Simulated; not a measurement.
**Predicting a coupling of TiCo3 from a short series in isotropic strain**

How does one exchange coupling of TiCo3 follow strain? One row of the series is withheld as a test of the fit.

Method: PBEsol; plane-wave spin-polarised DFT, collinear, PAW, exchange couplings from one run's states; PAW set soft_1.

In doubt: couplings from runs with rigid moments are approximate, which bears on exchange couplings and what follows from them.

## Step 1: The starting structure

Symmetry: Pm-3m, No. 221, cubic system. The conventional cell has a = 3.571 Å, b = 3.571 Å, c = 3.571 Å, α = 90.00°, β = 90.00°, γ = 90.00°. Nearest to Ti lie 12 Co at 2.53 Å. Nearest to Co lie 4 Ti at 2.53 Å and 8 Co at 2.53 Å. Farther neighbours are not listed.

Coordinates:

```cif
data_structure
_symmetry_space_group_name_H-M 'P 1'
_symmetry_Int_Tables_number 1
_cell_length_a 3.5710
_cell_length_b 3.5710
_cell_length_c 3.5710
_cell_angle_alpha 90.000
_cell_angle_beta 90.000
_cell_angle_gamma 90.000
_cell_volume 45.54
loop_
_atom_site_label
_atom_site_type_symbol
_atom_site_fract_x
_atom_site_fract_y
_atom_site_fract_z
_atom_site_occupancy
Ti1 Ti 0.00000 0.00000 0.00000 1
Co2 Co 0.00000 0.50000 0.50000 1
Co3 Co 0.50000 0.00000 0.50000 1
Co4 Co 0.50000 0.50000 0.00000 1
```

## Step 2: The reference run

Input file input.yaml:

```yaml
crystal:
  lattice:
    - [3.571, 0.0, 0.0]
    - [0.0, 3.571, 0.0]
    - [0.0, 0.0, 3.571]
  atoms:
    - { symbol: Ti, position: [0.0, 0.0, 0.0] }
    - { symbol: Co, position: [0.0, 0.5, 0.5], spin: 0.9 }
    - { symbol: Co, position: [0.5, 0.0, 0.5], spin: 0.9 }
    - { symbol: Co, position: [0.5, 0.5, 0.0], spin: 0.9 }
magnetization:
  spin_polarized: true
kpoints:
  mp_grid: { grid: [12, 12, 12] }
  band_path:
    path:
      - [0.0, 0.0, 0.0]
      - [0.0, 0.5, 0.0]
      - [0.5, 0.5, 0.0]
      - [0.0, 0.0, 0.0]
      - [0.5, 0.5, 0.5]
      - [0.0, 0.5, 0.0]
      - [0.5, 0.5, 0.5]
    npoints: 11
hamiltonian:
  xc: pbesol
  pseudopotentials: { kind: paw, paw: { folder: soft_1 }, xc_functional: pbe }
scf:
  occupations: { method: fermi_dirac, width: 0.1 }
  lower_state_search: "off"
output:
  write_bands: true
  eigenstates:
    nscf_kmesh: { grid: [12, 12, 12] }
    top_band: c64
    exchange_couplings: { magnetic: [{ species: Co }], moments: rigid }
checkpoint:
  read: ground.run
```

Command:

```
dft run input.yaml --threads 4 --pin off --max-ram 8192MiB --backend cpu --events-out ev --progress --plain --runs-dir out
```

Numbers of over 12 decimals in the logs are rounded to 6 here.

The program printed:

```text
[...]
k-point 0 ↑: bands = [... 28 lower, 18.0473, 18.3503, 18.3503, 18.3503, 20.5206, 20.5206, 21.3538, 21.3538, ... 4 higher]
  k-point 1 ↑: bands = [... 28 lower, 18.0118, 18.2027, 18.2027, 18.3504, 20.2194, 20.4806, 20.9105, 20.9105, ... 4 higher]
  k-point 2 ↑: bands = [... 28 lower, 17.8255, 17.8255, 17.9066, 18.3507, 19.4202, 20.3702, 20.4432, 20.4432, ... 4 higher]
  k-point 83 ↓: bands = [... 28 lower, 17.9962, 18.8142, 18.8142, 18.8142, 19.1083, 19.1083, 19.1083, 20.5460, ... 4 higher]
[key lines of the parts left out:]
SCF converged after 2 iterations
Magnetization: 2.1621 μB (32.5811 up, 30.4189 down)
Free energy (F): -17754.104606 eV
Fermi energy:    18.197711 eV
```

Run time: 43 s. Hardware: 4 threads of Arm Neoverse V1, shared host; peak memory 0.67 GiB; 2.8 min of CPU time.

The state is ferrimagnetic, the couplings are taken by the formula for rigid moments, and E = −Σ J_ij e_i·e_j over ordered pairs of unit vectors. The series follows the Co–Co pairs at 2.53 Å that are the strongest in this run. The other runs scale the cell and the atoms with it by 1 + ε, without relaxing, and converge the same order anew.

## Step 3: The series

| strain ε (%) | J (meV) | mean-field temperature (K) | largest moment (μB) | cheapest rotation on the mesh | gap |
| --- | --- | --- | --- | --- | --- |
| -1 | 0.3441 | 27.3 | 0.24 | not negative | none |
| 0 | 4.25 | 343 | 0.87 | not negative | none |
| +1 | ? | ? | ? | ? | ? |
| +2 | 5.919 | 530 | 1.08 | not negative | none |
| +4 | 5.935 | 553 | 1.16 | not negative | none |

Not in the table, since the run failed, left the order or spin state, lacked empty bands or strained the cell another way: isotropic strain -2 % and isotropic strain -4 %. The cheapest rotation is the lowest energy of a small turn of the moments; a negative one marks a state that is not the lowest by its couplings. Wanted: J at strain ε = +1 %.

## Step 4: The fit

J is a net of several terms, and no law is assured; as a first guess try a power of the distance, |J| ∝ d^(−n), a straight line of ln|J| against ln(1 + ε): ln|J| = a + b ln(1 + ε), with n = −b.

| x = ln(1 + ε) | y = ln\|J\| | x − x̄ | y − ȳ | fit |
| --- | --- | --- | --- | --- |
| -0.01005 | -1.067 | -0.0223 | -2.05 | -0.06702 |
| 0 | 1.447 | -0.0122 | 0.462 | 0.4071 |
| 0.01980 | 1.778 | 0.00756 | 0.793 | 1.341 |
| 0.03922 | 1.781 | 0.0270 | 0.796 | 2.258 |

With x̄ = 0.01224 and ȳ = 0.9848, least squares gives b = Σ(x − x̄)(y − ȳ)/Σ(x − x̄)² = 47.18 and a = ȳ − b x̄ = 0.4071. At x = 0.009950 the line gives y = 0.8766, so J = 2.40 meV.

## Step 5: Outcome

```json
{
  "J predicted by the fit": "2.40 meV",
  "J of the withheld run": "5.55 meV",
  "mean-field temperature of the withheld run": "479 K",
  "largest moment of the withheld run": "1.02 μB",
  "its cheapest rotation and gap": "not negative, none"
}
```

In words: The fit predicts 2.40 meV, and the withheld run gave 5.55 meV: a miss of 57 %. The line holds the rows used within 172 % of J, so this law does not describe the series. No exponent is read from so poor a fit. At constrained moments the reference run gives 5.61 meV for these pairs.

**Limits.** Computed site moments are counted inside spheres whose size follows the cell. Couplings at rigid moments can miss size and sign. Atoms were strained with the cell and not relaxed. Temperatures are mean-field values for classical spins, which lie above the model's own transition. Against total energies, removing the moments altogether costs 3.9 meV a magnetic atom in free energy at this smearing and 5.7 meV at zero width, no more than the order of the 44 meV that disordering costs in the model, so a model of fixed moments is doubtful. The cell is a database entry; whether it is the phase that this substance takes at low temperature was not checked, so the results belong to this structure alone. The program's own search for lower states was off in the run that this rests on.

[Logs and program files are shortened in this print: banners, set-up blocks, solver, clock and traceback lines can be left out without a mark of their own.]

[Logs are printed without paths, hosts, clocks, repeated set-up lines and the standing remarks that a program may print on its own settings, such as how far it seeks lower states.]

[Hosts, paths, dates, database ids (printed as entryN), source tags and the programs' standing remarks are cut or masked in the printed files.]

[Where a cell is said to come from a database of computed structures, the database is the Materials Project.]
